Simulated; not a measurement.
# vanadium_Ca in CaC2 (C2/m), charge −1, part 2 of 2

One charge state (−1) of a substitutional impurity in CaC2 (C2/m), run in a cell of 108 host atoms with 1 Ca taken out and 1 V put in.

Plane-wave PAW DFT, PBEsol; relaxation and single points of a defect supercell at fixed charge in a uniform background.

So far: The starting structure; Relaxation, PBEsol.

### 2. Relaxation, PBEsol (continued)

Level of this step: plane-wave PAW DFT, PBEsol; relaxation of all atoms of a defect supercell at fixed charge in a uniform background.

Step by step:

```csv
step,energy less that of the first step (eV),largest force component (eV/Å)
1,0.0000,11.3391
2,-10.1310,2.1549
3,-11.6347,0.9013
4,-12.1398,1.0405
5,-12.3254,0.8860
6,-12.4115,0.3968
7,-12.4154,0.5838
8,-12.4417,0.0995
9,-12.4439,0.0232
10,-12.4438,0.0344
11,-12.4439,0.0232
12,-12.4438,0.0344
13,-12.4446,0.0062
14,-12.4450,0.0158
15,-12.4450,0.0082
```

Relaxation steps 10, 12 were tried and not accepted.

The atoms that moved most (Å, from the sites as typed, ahead of the random displacement, the mean shift of all atoms taken out):

```csv
atom,dx,dy,dz,length
C51,0.049,0.610,0.267,0.668
C27,0.049,-0.610,0.267,0.668
V13,-0.214,0.000,0.382,0.438
C54,-0.205,0.253,-0.265,0.420
C30,-0.205,-0.253,-0.265,0.420
C4,0.270,-0.062,0.312,0.418
C88,0.270,0.062,0.312,0.417
C35,-0.191,-0.170,-0.213,0.332
```

The largest force component ends at 0.0082 eV/Å, within the tolerance of 0.01 eV/Å. The energy fell by 12.44 eV, counted from the randomly displaced start.

Neighbours of V13 at the end:

```csv
atom,distance (Å)
C18,1.958
C27,2.117
C51,2.117
C30,2.240
C54,2.240
C35,2.358
C59,2.359
C63,3.188
C16,3.189
```

### 3. Single point

This run also reports how far each state near the gap is spread.

qm1.point/input.yaml

```yaml
crystal:
  checkpoint: "../qm1.relax_smeared.run"
  host: checkpoint
total_charge: -1
basis:
  ecutwfc: 420
  xc_grid: 2
hamiltonian:
  xc: pbesol
kpoints:
  mp_grid: { grid: [1, 1, 1] }
scf:
  occupations: { method: fermi_dirac, width: 0.01 }
  max_iter: 60
output:
  forces: true
  eigenvalues: true
  charged_corrections:
    epsilon: [[4.32, 0.0, -0.05], [0.0, 3.7, 0.0], [-0.05, 0.0, 4.23]]
    static_epsilon: [[8.89, 0.0, 0.78], [0.0, 9.15, 0.0], [0.78, 0.0, 9.66]]
    defect_position: [0.266429, 0.599763, 0.376691]
  eigenstates: { localisation: true }
  populations: true
  band_densities: [{ bands: [v1, v1] }, { bands: [c1, c1] }]
  write_density: true
  write_potential: true
  volumetric_format: npy
checkpoint:
  read: "../qm1.relax_smeared.run"
  write: "../qm1.point.run"
  compress: false
  write_wavefunctions: false
  write_every: 100000
```

Command:

```bash
$ dft run input.yaml --threads 4 --pin off --max-ram 7536MiB --backend cpu --events-out ev --progress --plain --runs-dir out
```

Numbers of over 12 decimals in the logs are rounded to 6 here.

What it wrote:

```text
[...]
crystal.checkpoint: the structure is that of <dir>, a `relax` run, at its step 15: its result, under pbesol at a charge of -1 e; 108 atoms read, 0 with a starting moment; crystal.structure_sha256 for this input is
[...]
Crystal: 108 atoms, lattice volume = 1689.782 Å³
Basis set: ecut = 420 eV, 32995 PW (Γ), exchange–correlation on 162×162×200 points (8 copies of the dense FFT grid, shifted against one another)
Bands: 434, of which v1, the nominal top of the filled ones, is band 326 counted from 1 (325 counted from 0)
Symmetry: 1 space group operations
[...]
k-points: 1
[...]
Stability of the state it starts from, as read at its close in the unpolarized treatment: not read negative (Ritz values of 1 − χ₀K, real part plus size of imaginary part, from 1.1 to 1.4, by its mixing steps under no symmetry)
[...]
SCF iter   1: F=—  HF=-83411.155917 eV  |F-HF|=—  |Δ(HF+E_count)|=         —  Δρ=1.77e-7  dr2=6.26e-10  ethr=1.00e-12  ⟨swp⟩=4.0  Hψ=1048  notcnv=0
[...]
SCF iter   2: F=-83411.155917 eV  HF=-83411.155917 eV  |F-HF|=4.37e-11  |Δ(HF+E_count)|=  7.28e-11  Δρ=9.40e-8  dr2=1.79e-10  ethr=1.00e-12  ⟨swp⟩=6.0  Hψ=1672  notcnv=0
SCF 1 converged in 2 iterations: F = -83411.155917 eV  dr2 = 1.79e-10
[...]
SCF converged after 2 iterations
Free energy (F): -83411.155917 eV
[...]
Internal energy: -83411.155917 eV  (E = F + TS)
E sigma→0 (E₀):  -83411.155917 eV
Fermi energy:    6.535138 eV
[...]
--- Forces (eV/Å), atoms counted from 1 ---
  atom   1  Ca    -0.00001139     0.00004282     0.00176641
  atom   2  Ca    -0.00032972    -0.00244738     0.00141286
  [... 10 atoms left out ...]
  atom  13  V      0.00306049    -0.00095057     0.00481182
  [... 2 atoms left out ...]
  atom  16  C      0.00085696    -0.00002967     0.00053486
  [... 1 atom left out ...]
  atom  18  C      0.00823858     0.00021672    -0.00308063
  [... 8 atoms left out ...]
  atom  27  C     -0.00341316     0.00239429    -0.00368451
  [... 2 atoms left out ...]
  atom  30  C     -0.00061563    -0.00176320    -0.00372760
  [... 4 atoms left out ...]
  atom  35  C     -0.00182726    -0.00068498     0.00121539
  [... 15 atoms left out ...]
  atom  51  C     -0.00317163    -0.00225631    -0.00290602
  [... 2 atoms left out ...]
  atom  54  C     -0.00022850     0.00207774    -0.00395804
  [... 4 atoms left out ...]
  atom  59  C     -0.00204630     0.00106623     0.00156479
  [... 3 atoms left out ...]
  atom  63  C     -0.00055976    -0.00015841    -0.00117542
  [... 45 atoms left out ...]
  max |Σ_I F_I| component: 2.30e-6 eV/Å
[...]
F Makov-Payne    = n/a  (the rows are of the electrons' constant alone; dft place-levels tells what screens the charge)
[...]
--- Band table (eV) ---
[...]
--- Löwdin populations: 108 sites ---
  site symbol       q [e]
     0     Ca      8.3744
     1     Ca      8.3877
  [... 10 atoms left out ...]
    12      V     12.1396
  [... 2 atoms left out ...]
    15      C      4.6634
  [... 1 atom left out ...]
    17      C      4.4724
  [... 8 atoms left out ...]
    26      C      4.4442
  [... 2 atoms left out ...]
    29      C      4.6719
  [... 4 atoms left out ...]
    34      C      4.6971
  [... 15 atoms left out ...]
    50      C      4.4441
  [... 2 atoms left out ...]
    53      C      4.6719
  [... 4 atoms left out ...]
    58      C      4.6970
  [... 3 atoms left out ...]
    62      C      4.6821
  [... 45 atoms left out ...]
  spilling = 0.013428 (of n_electrons = 652.000000)
--- Band densities, each state counted as filled ---
  window                                       electrons  max residual (eV)  cut levels
  bands: [v1, v1]                               2.000000             2.4e-9           0
  bands: [c1, c1]                               2.000000             2.7e-6           0
```

Wall time 9.9 s (4 threads of AMD EPYC 9R14 (Zen 4), shared host); peak memory 2.3 GiB.

From eigenstates.tsv, first k-point; energies on the run's zero. The participation number counts the atoms that a state is spread over, of 108; bands count from 0.

```csv
spin,band,energy (eV),occupation,participation,largest share on,share
both,320,4.422,2.00,29.9,C65,0.07
both,321,4.446,2.00,31.2,C6,0.07
both,322,4.462,2.00,30.5,C59,0.07
both,323,4.562,2.00,14.4,C63,0.11
both,324,6.254,2.00,6.8,V13,0.35
both,325,6.263,2.00,6.7,V13,0.36
both,326,6.804,0.00,3.5,V13,0.52
both,327,6.897,0.00,78.1,C75,0.02
both,328,6.904,0.00,77.9,C84,0.02
both,329,7.163,0.00,36.3,V13,0.12
both,330,7.219,0.00,41.8,V13,0.09
```

Under PBEsol at the zone centre alone, the highest filled state is spread over 7 of 108 atoms, and the lowest empty one, 0.54 eV above it, is spread over 4 of 108 atoms.

Valence electrons by atom (Löwdin), nearest atoms first, with the excess over far atoms of the same element, which can also hold differences between inequivalent host sites (the log counts sites from 0):

```csv
atom,distance from the centre (Å),electrons,excess
V13,0.44,12.140,-
C27,1.98,4.444,-0.250
C51,1.99,4.444,-0.250
C30,2.27,4.672,-0.022
C54,2.27,4.672,-0.022
C18,2.35,4.472,-0.221
C35,2.60,4.697,0.003
C59,2.60,4.697,0.003
```

Smooth density of the highest filled band in the ac plane at fractional y = 0.600, through the centre, with atoms of V and C and Ca within 0.45 Å of it.

Values in Å⁻³, 13 rows by 16 columns, each cell a mean:
```
0.00 0.00 0.00 0.00 0.00 0.00 0.00 0.00 0.00 0.00 0.00 0.00 0.00 0.00 0.00 0.00
0.00 0.00 0.00 0.00 0.00 0.00 0.00 0.00 0.00 0.00 0.00 0.00 0.00 0.00 0.00 0.00
0.00 0.00 0.00 0.00 0.00 0.00 0.00 0.00 0.00 0.00 0.00 0.00 0.00 0.00 0.00 0.00
0.00 0.00 0.00 0.00 0.00 0.00 0.00 0.00 0.00 0.00 0.00 0.00 0.00 0.00 0.00 0.00
0.00 0.00 0.01 0.00 0.00 0.00 0.00 0.00 0.00 0.00 0.00 0.00 0.00 0.00 0.00 0.00
0.00 0.01 0.01 0.00 0.01 0.01 0.00 0.00 0.00 0.00 0.00 0.00 0.00 0.00 0.00 0.00
0.00 0.00 0.00 0.03 0.09 0.02 0.00 0.00 0.00 0.00 0.00 0.00 0.00 0.00 0.00 0.00
0.00 0.00 0.02 0.16 0.51 0.09 0.02 0.00 0.00 0.00 0.00 0.00 0.00 0.00 0.00 0.00
0.00 0.00 0.01 0.07 0.15 0.00 0.00 0.00 0.00 0.00 0.00 0.00 0.00 0.00 0.00 0.00
0.00 0.00 0.00 0.01 0.00 0.00 0.00 0.00 0.00 0.00 0.00 0.00 0.00 0.00 0.00 0.01
0.00 0.00 0.00 0.00 0.00 0.00 0.00 0.00 0.00 0.00 0.00 0.00 0.00 0.00 0.00 0.00
0.00 0.00 0.00 0.00 0.00 0.00 0.00 0.00 0.00 0.00 0.00 0.00 0.00 0.00 0.00 0.00
0.00 0.00 0.00 0.00 0.00 0.00 0.00 0.00 0.00 0.00 0.00 0.00 0.00 0.00 0.00 0.00
```
Columns run along a (12.0 Å), rows up along c (14.7 Å). Atoms in or near the plane, at fractional coordinates: V at (0.26, 0.40), C at (0.31, 0.21), Ca at (0.27, 0.88), C at (0.31, 0.72), Ca at (0.59, 0.37), C at (0.64, 0.22), Ca at (0.60, 0.88), C at (0.64, 0.71), Ca at (0.94, 0.39), Ca at (0.93, 0.87), C at (0.97, 0.72).

Smooth density of the lowest empty band in the ac plane at fractional y = 0.600, through the centre, with atoms of V and C and Ca within 0.45 Å of it.

Values in units of 1e-1 Å⁻³, 13 rows by 16 columns, each cell a mean:
```
0.0 0.0 0.0 0.0 0.0 0.0 0.0 0.0 0.0 0.0 0.0 0.0 0.0 0.0 0.0 0.0
0.0 0.0 0.0 0.0 0.0 0.0 0.0 0.0 0.0 0.0 0.0 0.0 0.0 0.0 0.0 0.0
0.0 0.0 0.0 0.0 0.0 0.0 0.0 0.0 0.0 0.0 0.0 0.0 0.0 0.0 0.0 0.0
0.0 0.0 0.0 0.0 0.0 0.0 0.0 0.0 0.0 0.0 0.0 0.0 0.0 0.0 0.0 0.0
0.0 0.0 0.0 0.0 0.0 0.0 0.0 0.0 0.0 0.0 0.0 0.0 0.0 0.0 0.0 0.0
0.0 0.0 0.0 0.0 0.0 0.0 0.0 0.1 0.0 0.0 0.0 0.0 0.0 0.0 0.0 0.0
0.0 0.0 0.0 0.0 0.5 0.4 0.0 0.0 0.0 0.0 0.0 0.0 0.0 0.0 0.0 0.0
0.0 0.0 0.0 1.5 6.1 0.6 0.0 0.0 0.0 0.0 0.0 0.0 0.0 0.0 0.0 0.0
0.0 0.0 0.1 1.2 0.6 0.0 0.0 0.0 0.0 0.0 0.0 0.0 0.0 0.0 0.0 0.0
0.1 0.0 0.0 0.0 0.0 0.0 0.0 0.0 0.0 0.0 0.0 0.0 0.0 0.0 0.0 0.0
0.2 0.0 0.0 0.0 0.0 0.0 0.0 0.0 0.0 0.0 0.0 0.0 0.0 0.0 0.0 0.1
0.0 0.0 0.0 0.0 0.0 0.0 0.0 0.0 0.0 0.0 0.0 0.0 0.0 0.0 0.0 0.0
0.0 0.0 0.0 0.0 0.0 0.0 0.0 0.0 0.0 0.0 0.0 0.0 0.0 0.0 0.0 0.0
```
Columns run along a (12.0 Å), rows up along c (14.7 Å). Atoms in or near the plane, at fractional coordinates: V at (0.26, 0.40), C at (0.31, 0.21), Ca at (0.27, 0.88), C at (0.31, 0.72), Ca at (0.59, 0.37), C at (0.64, 0.22), Ca at (0.60, 0.88), C at (0.64, 0.71), Ca at (0.94, 0.39), Ca at (0.93, 0.87), C at (0.97, 0.72).

Electrostatic potential energy in the ac plane at fractional y = 0.600, through the centre, with atoms of V and C and Ca within 0.45 Å of it. With pseudopotentials it is smooth inside the atoms' cores, unlike the true potential.

Ten even steps from '0' (-39 eV) to '9' (10 eV), each cell a mean:
```
9999899999899998899998899998899999
7899999854468999998643579999997545
6899997300047999985000168999962000
7999987300368999985101589999851003
9999998777899999998778899999986678
8899999999878899999999888999999998
1699999998413899999985138999999972
5899999998657999999985469999999974
9999999999999999999999999999999999
9999999999999998899999999998999999
9999999999999999999999999999999999
9999988999999999999999999999999999
8999877876789988899999999998999988
6899997433258988998645689999997423
4899996333369999974000379999972000
7998887555799999973002689999973124
9973269999999999987678999999998888
7775689999988999999999878999999999
6789999998414899999996127999999998
9999999998547999999997679999999999
9999999999999999999999999999999999
9999899999999999999999999999999999
9999999999999999999999999999999999
9999999999999999999999999999999999
```
Columns run along a (12.0 Å; values clipped at the 3rd and 97th percentile), rows up along c (14.7 Å). Atoms in or near the plane, at fractional coordinates: V at (0.26, 0.40), C at (0.31, 0.21), Ca at (0.27, 0.88), C at (0.31, 0.72), Ca at (0.59, 0.37), C at (0.64, 0.22), Ca at (0.60, 0.88), C at (0.64, 0.71), Ca at (0.94, 0.39), Ca at (0.93, 0.87), C at (0.97, 0.72).

From the caveats of place-levels on the PBEsol run of this state at the zone centre alone, each cut to its opening words:

- charge −1: its only k-point is the zone centre, where a defect's energies can be off by tenths of an eV or more
- charge −1: its displacements don't fall off away from the defect: farther atoms stand 0.06 Å off the host's places

### 4. Results

```
charge                                                                 : −1
total moment                                                           : none, the run has no spin polarisation
energy over the lowest state of this charge, uncorrected               : 0.08 eV
energy gained in the first finished relaxation of this state as set up : 12.44 eV, from the randomly displaced start
largest displacement from the ideal sites                              : 0.67 Å
neighbours of V13                                                      : C 1.96, C 2.12, C 2.12, C 2.24, C 2.24, C 2.36, C 2.36 Å
move of V13 off its site                                               : 0.44 Å
highest filled state at the first k-point                              : spread over 7 of 108 atoms
lowest empty state at the first k-point                                : 0.54 eV above it, spread over 4 of 108 atoms
```

At charge −1 the cell relaxes by 12.44 eV from its start (a figure that depends in part on that start) in its first finished relaxation; after the last one (PBEsol) atoms stand up to 0.67 Å from the ideal sites; at the first k-point the highest filled state is spread over 7 of 108 atoms and the lowest empty one lies 0.54 eV above it. place-levels (PBEsol) holds charge −1 at 2 μB (lowest) and 0 μB (0.07 eV over the lowest). Another run of this charge, with another spin or start, lies 0.08 eV lower under PBEsol at the zone centre alone, a margin that sampling or further relaxation can turn. The energy fell by 12.445 eV from the randomly displaced start; against the sites as typed, C51 ends farthest off, by 0.67 Å, once the mean shift is taken out. Keep in mind: sampling at the zone centre alone can move energies of charged and open-shell states by tenths of an eV or more in cells of this size; PBEsol makes the gap too small and tends to spread out bound carriers.

[Logs are printed without paths, hosts, clocks, repeated set-up lines and the standing remarks that a program may print on its own settings, such as how far it seeks lower states.]

[Hosts, paths, dates, database ids (printed as entryN), source tags and the programs' standing remarks are cut or masked in the printed files.]

[A defect's name tells the site on which it was built; relaxed atoms can leave that site.]

[For some hosts the program warned that the k-mesh of the response run may be too coarse for force constants and the static dielectric constant; such warnings are not shown here.]
